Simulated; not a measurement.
Computed results, one entry a study.

```
Cu (fcc): relaxation for a chemical potential
1.0
     0.00000    1.81481    1.81481
     1.81481    0.00000    1.81481
     1.81481    1.81481    0.00000
Cu
1
Direct
  0.00000 0.00000 0.00000
# method: plane-wave PAW DFT, PBE; relaxation of a reference phase for chemical potentials; PAW set soft_1
# program: unnamed code
# settings: cutoff 420 eV, 18×18×18 k-mesh, smearing width 0.05 eV, PAW set soft 1
# cost: 1 run, 5.2 s in all on 2 threads of Arm Neoverse V2, shared host (the runs of this entry)
# volume per atom, start and end: 11.81 and 11.95 Å³
# cell vectors at the end, lengths: 2.567, 2.567, 2.567 Å
```

[Logs are printed without paths, hosts, clocks, repeated set-up lines and the standing remarks that a program may print on its own settings, such as how far it seeks lower states.]

[Hosts, paths, dates, database ids (printed as entryN), source tags and the programs' standing remarks are cut or masked in the printed files.]
